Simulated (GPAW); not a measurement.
# A GW run on MoSe2 (P6_3/mmc) in GPAW, with inputs changed

Aim: change inputs of a GW run on MoSe2 (P6_3/mmc) and see what moves.

Method: PBE and many-body steps on it, plane waves, in GPAW 26.7.0.

The database entry behind the starting cell has ideal inner coordinates that were not refined, so it need not match the best structure at ambient conditions.

## Step 1: Set-up

It takes space group P6_3/mmc (No. 194, hexagonal). Conventional cell: a = 3.288 Å, b = 3.288 Å, c = 12.900 Å, α = 90.00°, β = 90.00°, γ = 120.00°. Mo has 6 Se at 2.49 Å nearest. Nearest to Se lie 3 Mo at 2.49 Å. Farther neighbours and most contacts between anions are not listed.

Structure file:

```xyz
6
Lattice="3.2880 0.0000 0.0000 -1.6440 2.8475 0.0000 0.0000 0.0000 12.9000" Properties=species:S:1:pos:R:3 pbc="T T T"
Mo    0.0000    1.8983    3.2250
Mo    1.6440    0.9492    9.6750
Se    0.0000    1.8983    8.0625
Se    1.6440    0.9492    1.6125
Se    0.0000    1.8983   11.2875
Se    1.6440    0.9492    4.8375
```

The cell and positions come from the Crystallography Open Database and are kept as given unless a step says otherwise.

## Step 2: Base

This step: GPAW 26.7.0; G0W0 on PBE, plane waves, PAW.

G0W0 replaces the xc potential by the self-energy, built once from these orbitals. Only a window of levels is corrected, while the sums run over the empty bands that the input names.

File run.py:

```python
import json
import numpy as np
from gpaw.mpi import world
from gpaw.response.g0w0 import G0W0

gw = G0W0('full.gpw',
    filename='gw',
    kpts=[0, 2],
    bands=(24, 28),
    ecut=65,
    nbands=143,
    integrate_gamma='WS',
    mpa={'npoles': 4, 'wrange': [0, 40], 'varpi': 20.0, 'eta0': 0.01, 'eta_rest': 1.0, 'alpha': 1})
gw.calculate()
res = {mode: {k: v for k, v in r.items() if k != 'sigma_eskwn'}
       for mode, r in gw.all_results.items()}

if world.rank == 0:
    with open('result.json', 'w') as f:
        json.dump(res, f, default=lambda x: x.tolist())
```

The run is started by

```console
> mpirun -n 4 gpaw python run.py
```

Numbers of over 12 decimals in the logs are rounded to 6 here.

Log:

```text
Using integrator: PointIntegrator
FrequencyGridDescriptor(from 0.000+0.010j to 40.000+20.000j eV, 8 points)
Nonperiodic BCs:  [False False False]
Using integrator: PointIntegrator
FrequencyGridDescriptor(from 0.000+0.010j to 40.000+20.000j eV, 8 points)
Nonperiodic BCs:  [False False False]
  ___  _ _ _
 |   || | | |
 | | || | | |
 |__ ||_____|
 |___|

BZ k-points: Symmetries present (total): 12

  [... matrices ...]
9 k-points: 3 x 3 x 1 Monkhorst-Pack grid
3 k-points in the irreducible part of the Brillouin zone
       k-points in crystal coordinates                weights
   0:     0.00000000    0.00000000    0.00000000          1/9
   1:     0.33333333    0.00000000    0.00000000          6/9
   2:     0.33333333    0.33333333    0.00000000          2/9

Distributing spins, k-points and bands (1 x 2 x 4) over 4 processes
Number of blocks: 1

Quasi particle states:
k-points (IBZ indices): [0, 2]
Band range: (24, 28)
  [... matrices ...]
Computational parameters:
Plane wave cut-off: 65 eV
Number of bands: 143
Coulomb cutoff: None
Broadening: 0.1 eV

fxc modes: GW
Kernel: RPA
Using multipole approximation:
  Number of poles: 4
  Energy range: Re(E[-1]) = 1.470 Hartree
  Imaginary range: Im(E[-1]) = 0.735 Hartree
  Imaginary shift: Im(E[1]) = 0.037 Hartree
  Imaginary Origin shift: Im(E[0])= 0.000 Hartree
Summing all q:

Calculating screened Coulomb potential
No Coulomb truncation
FrequencyGridDescriptor(from 0.000+0.010j to 40.000+20.000j eV, 8 points)
Removing empty qpoint cache files...

Calculating chi0 body with:
    Ground state adapter containing:
    Number of spins: 1
    Number of kpoints: 9
    Number of irreducible kpoints: 3
    Number of completely occupied states: 26
    Number of partially occupied states: 26
    Occupied states memory: 8.2265625 M / cpu

    Linear response parametrization:
    q_c: [0.0, 0.0, 0.0]
    Number of frequency points: 8
    Planewave cutoff: 65.0
    Number of bands: 143
    Number of planewaves: 149
    Broadening (eta): 1e-06
    comm.size: 4
    kncomm.size: 4
    blockcomm.size: 1

    Memory estimate of potentially large arrays:
        chi0_wGG: 2.710083 M / cpu
Integrating chi0 body.

Symmetries of q_c:
    Direct symmetries (Uq -> q): 12
    Indirect symmetries (TUq -> q): 0
In total 12 allowed symmetries.

  [... matrices ...]
3 groups of equivalent kpoints. 66.666667% reduction.

Integral kind: response function
Integrating chi0 head and wings.

Symmetries of q_c:
    Direct symmetries (Uq -> q): 12
    Indirect symmetries (TUq -> q): 0
In total 12 allowed symmetries.

  [... matrices ...]
3 groups of equivalent kpoints. 66.666667% reduction.

Integral kind: response function wings

Calculating chi0 body with:
    Ground state adapter containing:
    Number of spins: 1
    Number of kpoints: 9
    Number of irreducible kpoints: 3
    Number of completely occupied states: 26
    Number of partially occupied states: 26
    Occupied states memory: 8.2265625 M / cpu

[... the further q-points ...]

Results:
f:      Occupation numbers
eps:     KS-eigenvalues [eV]
vxc:     KS vxc [eV]
exx:     Exact exchange [eV]
sigma:   Self-energies [eV]
dsigma:  Self-energy derivatives
Z:       Renormalization factors
qp:      QP-energies [eV]

k-point 0 (0): (0.000, 0.000, 0.000)                GW
band       f     eps     vxc     exx   sigma  dsigma       Z      qp
                                                                   GW
  24   1.000   7.571 -15.830 -18.009   2.183  -0.309   0.764   7.574
  25   1.000   8.447 -19.227 -19.543   1.151  -0.344   0.744   9.068
  26   0.000  10.848 -18.266 -13.769  -3.284  -0.325   0.754  11.764
  27   0.000  10.848 -18.266 -13.769  -3.284  -0.325   0.754  11.763

k-point 1 (2): (0.333, 0.333, 0.000)                GW
band       f     eps     vxc     exx   sigma  dsigma       Z      qp
                                                                   GW
  24   1.000   7.784 -18.453 -19.292   1.512  -0.349   0.741   8.283
  25   1.000   7.955 -19.052 -19.811   1.503  -0.349   0.741   8.506
  26   0.000   9.315 -20.344 -15.539  -3.226  -0.360   0.735  10.476
  27   0.000   9.315 -20.344 -15.539  -3.226  -0.360   0.735  10.476
```

Run time: 28 s. Hardware: 4 MPI ranks of Arm Neoverse N1, shared host; peak memory 1.4 GiB.

Numbers from this step:

```yaml
g0w0_gap_on_the_points_computed: 1.408 eV
least_direct_g0w0_gap_on_the_computed_points: 1.970 eV
z_at_the_valence_top: 0.7439
z_at_the_conduction_bottom: 0.7351
starting_gap_on_the_mesh: 0.8685 eV
k_of_the_valence_top: 0, 0, 0
k_of_the_conduction_bottom: 0.3333, 0.3333, 0
```

The gap on the mesh goes from 0.87 eV to 1.41 eV, a correction of +0.54 eV.

## Step 3: Number of poles

run.py, as its differences from that of step 2:

```diff
@@ -12,3 +12,3 @@
     integrate_gamma='WS',
-    mpa={'npoles': 4, 'wrange': [0, 40], 'varpi': 20.0, 'eta0': 0.01, 'eta_rest': 1.0, 'alpha': 1})
+    mpa={'npoles': 3, 'wrange': [0, 30], 'varpi': 20.0, 'eta0': 0.01, 'eta_rest': 1.0, 'alpha': 1})
 gw.calculate()
```

The run is started by

```console
> mpirun -n 4 gpaw python run.py
```

Log:

```text
Using integrator: PointIntegrator
FrequencyGridDescriptor(from 0.000+0.010j to 30.000+20.000j eV, 6 points)
Nonperiodic BCs:  [False False False]
Using integrator: PointIntegrator
FrequencyGridDescriptor(from 0.000+0.010j to 30.000+20.000j eV, 6 points)
Nonperiodic BCs:  [False False False]
  ___  _ _ _
 |   || | | |
 | | || | | |
 |__ ||_____|
 |___|

BZ k-points: Symmetries present (total): 12

  [... matrices ...]
9 k-points: 3 x 3 x 1 Monkhorst-Pack grid
3 k-points in the irreducible part of the Brillouin zone
       k-points in crystal coordinates                weights
   0:     0.00000000    0.00000000    0.00000000          1/9
   1:     0.33333333    0.00000000    0.00000000          6/9
   2:     0.33333333    0.33333333    0.00000000          2/9

Distributing spins, k-points and bands (1 x 2 x 4) over 4 processes
Number of blocks: 1

Quasi particle states:
k-points (IBZ indices): [0, 2]
Band range: (24, 28)
  [... matrices ...]
Computational parameters:
Plane wave cut-off: 65 eV
Number of bands: 143
Coulomb cutoff: None
Broadening: 0.1 eV

fxc modes: GW
Kernel: RPA
Using multipole approximation:
  Number of poles: 3
  Energy range: Re(E[-1]) = 1.102 Hartree
  Imaginary range: Im(E[-1]) = 0.735 Hartree
  Imaginary shift: Im(E[1]) = 0.037 Hartree
  Imaginary Origin shift: Im(E[0])= 0.000 Hartree
Summing all q:

Calculating screened Coulomb potential
No Coulomb truncation
FrequencyGridDescriptor(from 0.000+0.010j to 30.000+20.000j eV, 6 points)
Removing empty qpoint cache files...

Calculating chi0 body with:
    Ground state adapter containing:
    Number of spins: 1
    Number of kpoints: 9
    Number of irreducible kpoints: 3
    Number of completely occupied states: 26
    Number of partially occupied states: 26
[...]
q_c: [0.0, 0.0, 0.0]
    Number of frequency points: 6
    Planewave cutoff: 65.0
    Number of bands: 143
    Number of planewaves: 149
    Broadening (eta): 1e-06
    comm.size: 4
    kncomm.size: 4
    blockcomm.size: 1

    Memory estimate of potentially large arrays:
        chi0_wGG: 2.032562 M / cpu
Integrating chi0 body.

Symmetries of q_c:
    Direct symmetries (Uq -> q): 12
    Indirect symmetries (TUq -> q): 0
In total 12 allowed symmetries.

  [... matrices ...]
3 groups of equivalent kpoints. 66.666667% reduction.

Integral kind: response function
Integrating chi0 head and wings.

Symmetries of q_c:
    Direct symmetries (Uq -> q): 12
    Indirect symmetries (TUq -> q): 0
In total 12 allowed symmetries.

  [... matrices ...]
3 groups of equivalent kpoints. 66.666667% reduction.

Integral kind: response function wings

Calculating chi0 body with:
    Ground state adapter containing:
    Number of spins: 1
    Number of kpoints: 9
    Number of irreducible kpoints: 3
    Number of completely occupied states: 26
    Number of partially occupied states: 26
    Occupied states memory: 8.2265625 M / cpu

[... the further q-points ...]

Results:
f:      Occupation numbers
eps:     KS-eigenvalues [eV]
vxc:     KS vxc [eV]
exx:     Exact exchange [eV]
sigma:   Self-energies [eV]
dsigma:  Self-energy derivatives
Z:       Renormalization factors
qp:      QP-energies [eV]

k-point 0 (0): (0.000, 0.000, 0.000)                GW
band       f     eps     vxc     exx   sigma  dsigma       Z      qp
                                                                   GW
  24   1.000   7.571 -15.830 -18.009   2.165  -0.290   0.775   7.560
  25   1.000   8.447 -19.227 -19.543   1.142  -0.330   0.752   9.068
  26   0.000  10.848 -18.266 -13.769  -3.313  -0.306   0.766  11.755
[...]
k-point 1 (2): (0.333, 0.333, 0.000)                GW
band       f     eps     vxc     exx   sigma  dsigma       Z      qp
                                                                   GW
[...]
26   0.000   9.315 -20.344 -15.539  -3.207  -0.347   0.742  10.502
  27   0.000   9.315 -20.344 -15.539  -3.207  -0.347   0.742  10.502
```

The job ended after 25 s (4 MPI ranks; peak memory 1.3 GiB).

Numbers from this step:

```yaml
g0w0_gap_on_the_points_computed: 1.434 eV
least_direct_g0w0_gap_on_the_computed_points: 1.989 eV
z_at_the_valence_top: 0.7521
z_at_the_conduction_bottom: 0.7425
starting_gap_on_the_mesh: 0.8685 eV
k_of_the_valence_top: 0, 0, 0
k_of_the_conduction_bottom: 0.3333, 0.3333, 0
```

Against G0W0 in GPAW (3×3×1 mesh, 143 bands, screening to 65 eV, multipole), the gap moves by +0.026 eV.

## Step 4: Side by side

Times are wall times on 4 MPI ranks of Arm Neoverse N1, shared host, good to a factor of about two.

| run | mesh | bands | screening cutoff (eV) | DFT gap (eV) | gap on the mesh (eV) | direct (eV) | time |
| --- | --- | --- | --- | --- | --- | --- | --- |
| base | 3×3×1 | 143 | 65 | 0.869 | 1.408 | 1.970 | 28 s |
| number of poles | 3×3×1 | 143 | 65 | 0.869 | 1.434 | 1.989 | 25 s |

## Step 5: Summary of results

```yaml
base: 1.408 eV
number_of_poles: 1.434 eV
known_limits: not at the basis limit; no spin-orbit coupling; coarse k mesh
```

Number of poles: +0.026 eV against base. Bands and cutoff are finite, so the gap is not at the basis limit. The miss can reach some tenths of an eV and take either sign; the mesh is an error of its own. These stock PAW sets were not made for GW; the filled d or f shell of Se lies in the frozen core, which bears on start and correction. In the G0W0 runs levels were corrected at 2 k points alone, so a gap called «on the mesh» is the least over those, and an edge elsewhere would be missed. The 3×3×1 mesh is coarse for this cell, which bears on the long-range parts of exchange and screening. The many-body steps are scalar-relativistic: spin-orbit coupling is not in them.

[Paths, hosts, dates, memory and timing lines, banners, echoed tables and standing remarks are left out of the program output.]

[Logs are printed without paths, hosts, clocks, repeated set-up lines and the standing remarks that a program may print on its own settings, such as how far it seeks lower states.]

[Runs of the session that timed out or met a known fault of the program may be left out.]

[Hosts, paths, dates, database ids (printed as entryN), source tags and the programs' standing remarks are cut or masked in the printed files.]
